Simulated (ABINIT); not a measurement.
# BN (P6_3/mmc): G0W0 in ABINIT against the bands in the screening, part 2 of 2

How does the gap of BN (P6_3/mmc) converge in the bands in the screening?

ABINIT 10.8.3; PBE and many-body steps on it, plane waves. Known limits of the many-body steps: not at the basis limit; coarse k mesh.

So far. Step 2 (Screening, 3×3×2 mesh, 16 bands, screening to 106.1 eV): Local fields lower ε∞ by 5 %. On a Γ-centred mesh this coarse the value itself is usually too large, while a short band sum pulls it down. Step 3 (16 bands): The gap on the mesh goes from 4.69 eV to 6.24 eV, a correction of +1.56 eV.

The database entry behind the starting cell differs from later determinations by our own check (about 0.3 % short, minor phase), so it need not match the best structure at ambient conditions.

## 5. 22 bands

This step: G0W0 on PBE, plane waves, norm-conserving pseudopotentials.

run.abi reads:

```
acell 3*1.0 Angstrom
rprim 
  2.498240000029 -0.000000000007 0.000000000000
  -1.249120000009 2.163539304779 0.000000000000
  0.000000000000 0.000000000000 6.635700000000
ntypat 2
znucl 5 7
natom 4
typat 1 1 2 2
xred 
  0.333333333333 0.666666666667 0.250000000000
  0.666666666667 0.333333333333 0.750000000000
  0.333333333333 0.666666666667 0.750000000000
  0.666666666667 0.333333333333 0.250000000000
pp_dirpath "pseudos"
pseudos "B.upf, N.upf"
ecut 36
ngkpt 3 3 2
nshiftk 1
shiftk 0 0 0
kptopt 1
chksymbreak 0
istwfk *1
occopt 1
irdwfk 1
optdriver 4
nband 22
gwcalctyp 0
ecutsigx 36
symsigma 1
nkptgw 2
kptgw 
  0.3333333333 0.3333333333 0.5000000000
  0.0000000000 0.0000000000 0.0000000000
bdgw 
  7 10
  7 10
ecuteps 3.9
irdscr 1
ppmodel 1
indata_prefix "in"
outdata_prefix "out"
tmpdata_prefix "tmp"
```

Command:

```bash
$ OMP_NUM_THREADS=1 mpirun -n 4 abinit run.abi > log
```

Log:

```text
.Version 10.8.3 of ABINIT. v10.8.2 released Aug 2026.

 Symmetries : space group P6_3/m m c (#194); Bravais hP (primitive hexag.)
[... echo of the input left out ...]
== DATASET  1 ==================================================================
-   mpi_nproc: 4, omp_nthreads: 1 (-1 if OMP is not activated)

--- !DatasetInfo
iteration_state: {dtset: 1, }
dimensions: {natom: 4, nkpt: 6, mband: 22, nsppol: 1, nspinor: 1, nspden: 1, mpw: 2505, }
cutoff_energies: {ecut:  36.0, pawecutdg:  -1.0, }
electrons: {nelect:   1.60000000E+01, charge:   0.00000000E+00, occopt:   1.00000000E+00, tsmear:   1.00000000E-02, }

 SIGMA: Calculation of the GW corrections

 Based on a program developped by R.W. Godby, V. Olevano, G. Onida, and L. Reining.
 Incorporated in ABINIT by V. Olevano, G.-M. Rignanese, and M. Torrent.
.Using double precision arithmetic ; gwpc =  8

[... cell and pseudopotentials left out ...]
--------------------------------------------------------------------------------

 ==== K-mesh for the wavefunctions ====
 Number of points in the irreducible wedge :     6
[... list of points left out ...]
 Together with 24 symmetry operations and time-reversal symmetry
 yields    18 points in the full Brillouin Zone.

 ==== Q-mesh for screening function ====
 Number of points in the irreducible wedge :     6
[... list of points left out ...]
 Together with 24 symmetry operations and time-reversal symmetry
 yields    18 points in the full Brillouin Zone.

 vcoul_init : cutoff-mode = AUXILIARY_FUNCTION
 q-points for optical limit:   1
     1)      0.000010    0.000020    0.000030
 setmesh: FFT mesh size selected  =    24x   24x   72
          total number of points  =        41472

 Number of electrons calculated from density =   16.0000; Expected =   16.0000
[...]
number of omega for Sigma on real axis              0
 max omega for Sigma on real axis  [eV]           0.00
 zcut for avoiding poles [eV]                     0.10

 EPSILON^-1 parameters (SCR file):
 dimension of the eps^-1 matrix on file             83
 dimension of the eps^-1 matrix used                83
 number of plane-waves for wavefunctions          2481
 number of bands                                    22
 number of q-points in IBZ                           6
 number of frequencies                               2
 number of real frequencies                          1
 number of imag frequencies                          1

 matrix elements of self-energy operator (all in [eV])

 Perturbative Calculation

--- !SelfEnergy_ee
iteration_state: {dtset: 1, }
kpoint     : [   0.333,    0.333,    0.500, ]
spin       : 1
KS_gap     :    4.686
QP_gap     :    6.371
Delta_QP_KS:    1.685
data: !SigmaeeData |
     Band     E0 <VxcDFT>   SigX SigC(E0)      Z dSigC/dE  Sig(E)    E-E0       E
        7   2.846 -16.653 -19.445   3.239   0.819  -0.221 -16.287   0.366   3.213
        8   2.846 -16.653 -19.445   3.239   0.819  -0.221 -16.287   0.366   3.213
        9   7.533 -10.898  -5.334  -3.139   0.846  -0.182  -8.846   2.051   9.584
[...]
--- !SelfEnergy_ee
iteration_state: {dtset: 1, }
kpoint     : [   0.000,    0.000,    0.000, ]
spin       : 1
KS_gap     :    6.597
QP_gap     :    7.520
Delta_QP_KS:    0.923
data: !SigmaeeData |
     Band     E0 <VxcDFT>   SigX SigC(E0)      Z dSigC/dE  Sig(E)    E-E0       E
[...]
9   8.146  -8.633  -4.490  -2.893   0.868  -0.152  -7.547   1.085   9.231
       10  13.178 -13.714  -7.123  -3.493   0.817  -0.224 -11.183   2.531  15.709

== END DATASET(S) ==============================================================
================================================================================

 -outvars: echo values of variables after computation  --------
           etotal      0.0000000000E+00
            nband          22
             nkpt           6
          spgroup         194
 [... the other variables as echoed above ...]

 Calculation completed.
```

Wall time 2.1 s (4 MPI ranks of Arm Neoverse V2, shared host); peak memory 0.1 GiB; 8.2 s of CPU time.

This step gave:

```yaml
g0w0_gap_on_the_points_computed: 6.018 eV
starting_gap_on_the_mesh: 4.686 eV
k_of_the_valence_top: 0.3333, 0.3333, 0.5
k_of_the_conduction_bottom: 0, 0, 0
z_at_the_valence_top: 0.819
z_at_the_conduction_bottom: 0.868
least_direct_g0w0_gap_on_the_computed_points: 6.371 eV
```

Against the run before, the gap moves by −0.226 eV.

## 6. Screening, 3×3×2 mesh, 42 bands, screening to 106.1 eV

This step: RPA screening on PBE, plane waves, norm-conserving pseudopotentials.

run.abi, as its differences from that of step 5:

```diff
@@ -25,17 +25,8 @@
 irdwfk 1
-optdriver 4
-nband 22
-gwcalctyp 0
-ecutsigx 36
-symsigma 1
-nkptgw 2
-kptgw 
-  0.3333333333 0.3333333333 0.5000000000
-  0.0000000000 0.0000000000 0.0000000000
-bdgw 
-  7 10
-  7 10
+optdriver 3
+nband 42
 ecuteps 3.9
-irdscr 1
-ppmodel 1
+inclvkb 2
+awtr 1
+symchi 1
 indata_prefix "in"
```

Log:

```text
.Version 10.8.3 of ABINIT. v10.8.2 released Aug 2026.

 Symmetries : space group P6_3/m m c (#194); Bravais hP (primitive hexag.)
[... echo of the input left out ...]
== DATASET  1 ==================================================================
-   mpi_nproc: 4, omp_nthreads: 1 (-1 if OMP is not activated)

--- !DatasetInfo
iteration_state: {dtset: 1, }
dimensions: {natom: 4, nkpt: 6, mband: 42, nsppol: 1, nspinor: 1, nspden: 1, mpw: 2505, }
cutoff_energies: {ecut:  36.0, pawecutdg:  -1.0, }
[...]
--------------------------------------------------------------------------------
[... chi0 elements left out ...]
 For q-point:  0.000010 0.000020 0.000030
  dielectric constant =   4.7743
  dielectric constant without local fields =   5.0795

  Average fulfillment of the sum rule on Im[epsilon] for q-point    1 :     63.22  [%]
[... wings left out ...]
  q-point number  2        q = ( 0.333333, 0.000000, 0.000000) [r.l.u.]
--------------------------------------------------------------------------------
[... chi0 elements left out ...]
  Average fulfillment of the sum rule on Im[epsilon] for q-point    2 :     67.14  [%]

 [... 4 further q-points ...]
```

Run time: 2.8 s. Hardware: 4 MPI ranks; peak memory 0.1 GiB.

Numbers from this step:

* ε∞ with local fields, on this mesh, along the program's q direction: 4.774
* the same without local fields: 5.080
* plasma frequency: 24.80 eV
* plane waves in the screening matrix: 83

## 7. 42 bands

This step: G0W0 on PBE, plane waves, norm-conserving pseudopotentials.

run.abi, as its differences from that of step 6:

```diff
@@ -25,8 +25,17 @@
 irdwfk 1
-optdriver 3
-nband 42
+optdriver 4
+nband 22
+gwcalctyp 0
+ecutsigx 36
+symsigma 1
+nkptgw 2
+kptgw 
+  0.3333333333 0.3333333333 0.5000000000
+  0.0000000000 0.0000000000 0.0000000000
+bdgw 
+  7 10
+  7 10
 ecuteps 3.9
-inclvkb 2
-awtr 1
-symchi 1
+irdscr 1
+ppmodel 1
 indata_prefix "in"
```

Log:

```text
.Version 10.8.3 of ABINIT. v10.8.2 released Aug 2026.

 Symmetries : space group P6_3/m m c (#194); Bravais hP (primitive hexag.)
[... echo of the input left out ...]
== DATASET  1 ==================================================================
-   mpi_nproc: 4, omp_nthreads: 1 (-1 if OMP is not activated)

--- !DatasetInfo
iteration_state: {dtset: 1, }
dimensions: {natom: 4, nkpt: 6, mband: 22, nsppol: 1, nspinor: 1, nspden: 1, mpw: 2505, }
cutoff_energies: {ecut:  36.0, pawecutdg:  -1.0, }
[...]
Band     E0 <VxcDFT>   SigX SigC(E0)      Z dSigC/dE  Sig(E)    E-E0       E
[...]
9   8.146  -8.633  -4.490  -3.019   0.869  -0.150  -7.655   0.977   9.123
       10  13.178 -13.714  -7.123  -3.537   0.821  -0.218 -11.206   2.508  15.686

== END DATASET(S) ==============================================================
================================================================================

 -outvars: echo values of variables after computation  --------
           etotal      0.0000000000E+00
            nband          22
             nkpt           6
          spgroup         194
 [... the other variables as echoed above ...]

 Calculation completed.
```

The job ended after 2.1 s (4 MPI ranks; peak memory 0.1 GiB; 8.1 s of CPU time).

This step gave:

* G0W0 gap on the points computed: 5.864 eV
* starting gap on the mesh: 4.686 eV
* k of the valence top: 0.3333, 0.3333, 0.5
* k of the conduction bottom: 0, 0, 0
* least direct G0W0 gap on the computed points: 6.234 eV

Against the run before, the gap moves by −0.154 eV.

## 8. Side by side

Times are wall times on 4 MPI ranks of Arm Neoverse V2, shared host, good to a factor of about two. A run's time includes the screening step that it read.

```csv
run,mesh,bands,screening cutoff (eV),DFT gap (eV),gap on the mesh (eV),direct (eV),ε∞ used,time
16 bands,3×3×2,22,106.1,4.686,6.244,6.597,4.64,4.2 s
22 bands,3×3×2,22,106.1,4.686,6.018,6.371,4.75,4.5 s
42 bands,3×3×2,22,106.1,4.686,5.864,6.234,4.77,4.9 s
```

## 9. Results

* 16 bands: 6.244 eV
* 22 bands: 6.018 eV
* 42 bands: 5.864 eV
* known limits: not at the basis limit; coarse k mesh

What this shows: The setting moved: bands in the screening. From 16 bands to 42 bands the gap moves by −0.38 eV. The last step still moves it by −0.154 eV. Bands and screening cutoff are coupled, so a series along one setting does not show full convergence. Bands and cutoff are finite, so the gap is not at the basis limit. The miss can reach some tenths of an eV and take either sign; the mesh is an error of its own. In the G0W0 runs levels were corrected at 2 k points alone, so a gap called «on the mesh» is the least over those, and an edge elsewhere would be missed. A denser mesh or path gives a starting gap of 4.44 eV: the GW mesh misses a band edge, so its gaps are not the fundamental one. The 3×3×2 mesh is coarse for this cell, which bears on the long-range parts of exchange and screening.

[Paths, hosts, dates, memory and timing lines, banners, echoed tables and standing remarks are left out of the program output.]

[Logs are printed without paths, hosts, clocks, repeated set-up lines and the standing remarks that a program may print on its own settings, such as how far it seeks lower states.]

[Runs of the session that timed out or met a known fault of the program may be left out.]

[Hosts, paths, dates, database ids (printed as entryN), source tags and the programs' standing remarks are cut or masked in the printed files.]

[G0W0 gaps are taken among the corrected bands and points alone; a level outside them can change the order at an edge.]

[Where the unnamed code stands beside ABINIT at settings called matched, ABINIT's density can come from a denser mesh and the files from another edition; pairs whose starting gaps differed by over 0.03 eV were left out, so agreement reads better than it is.]
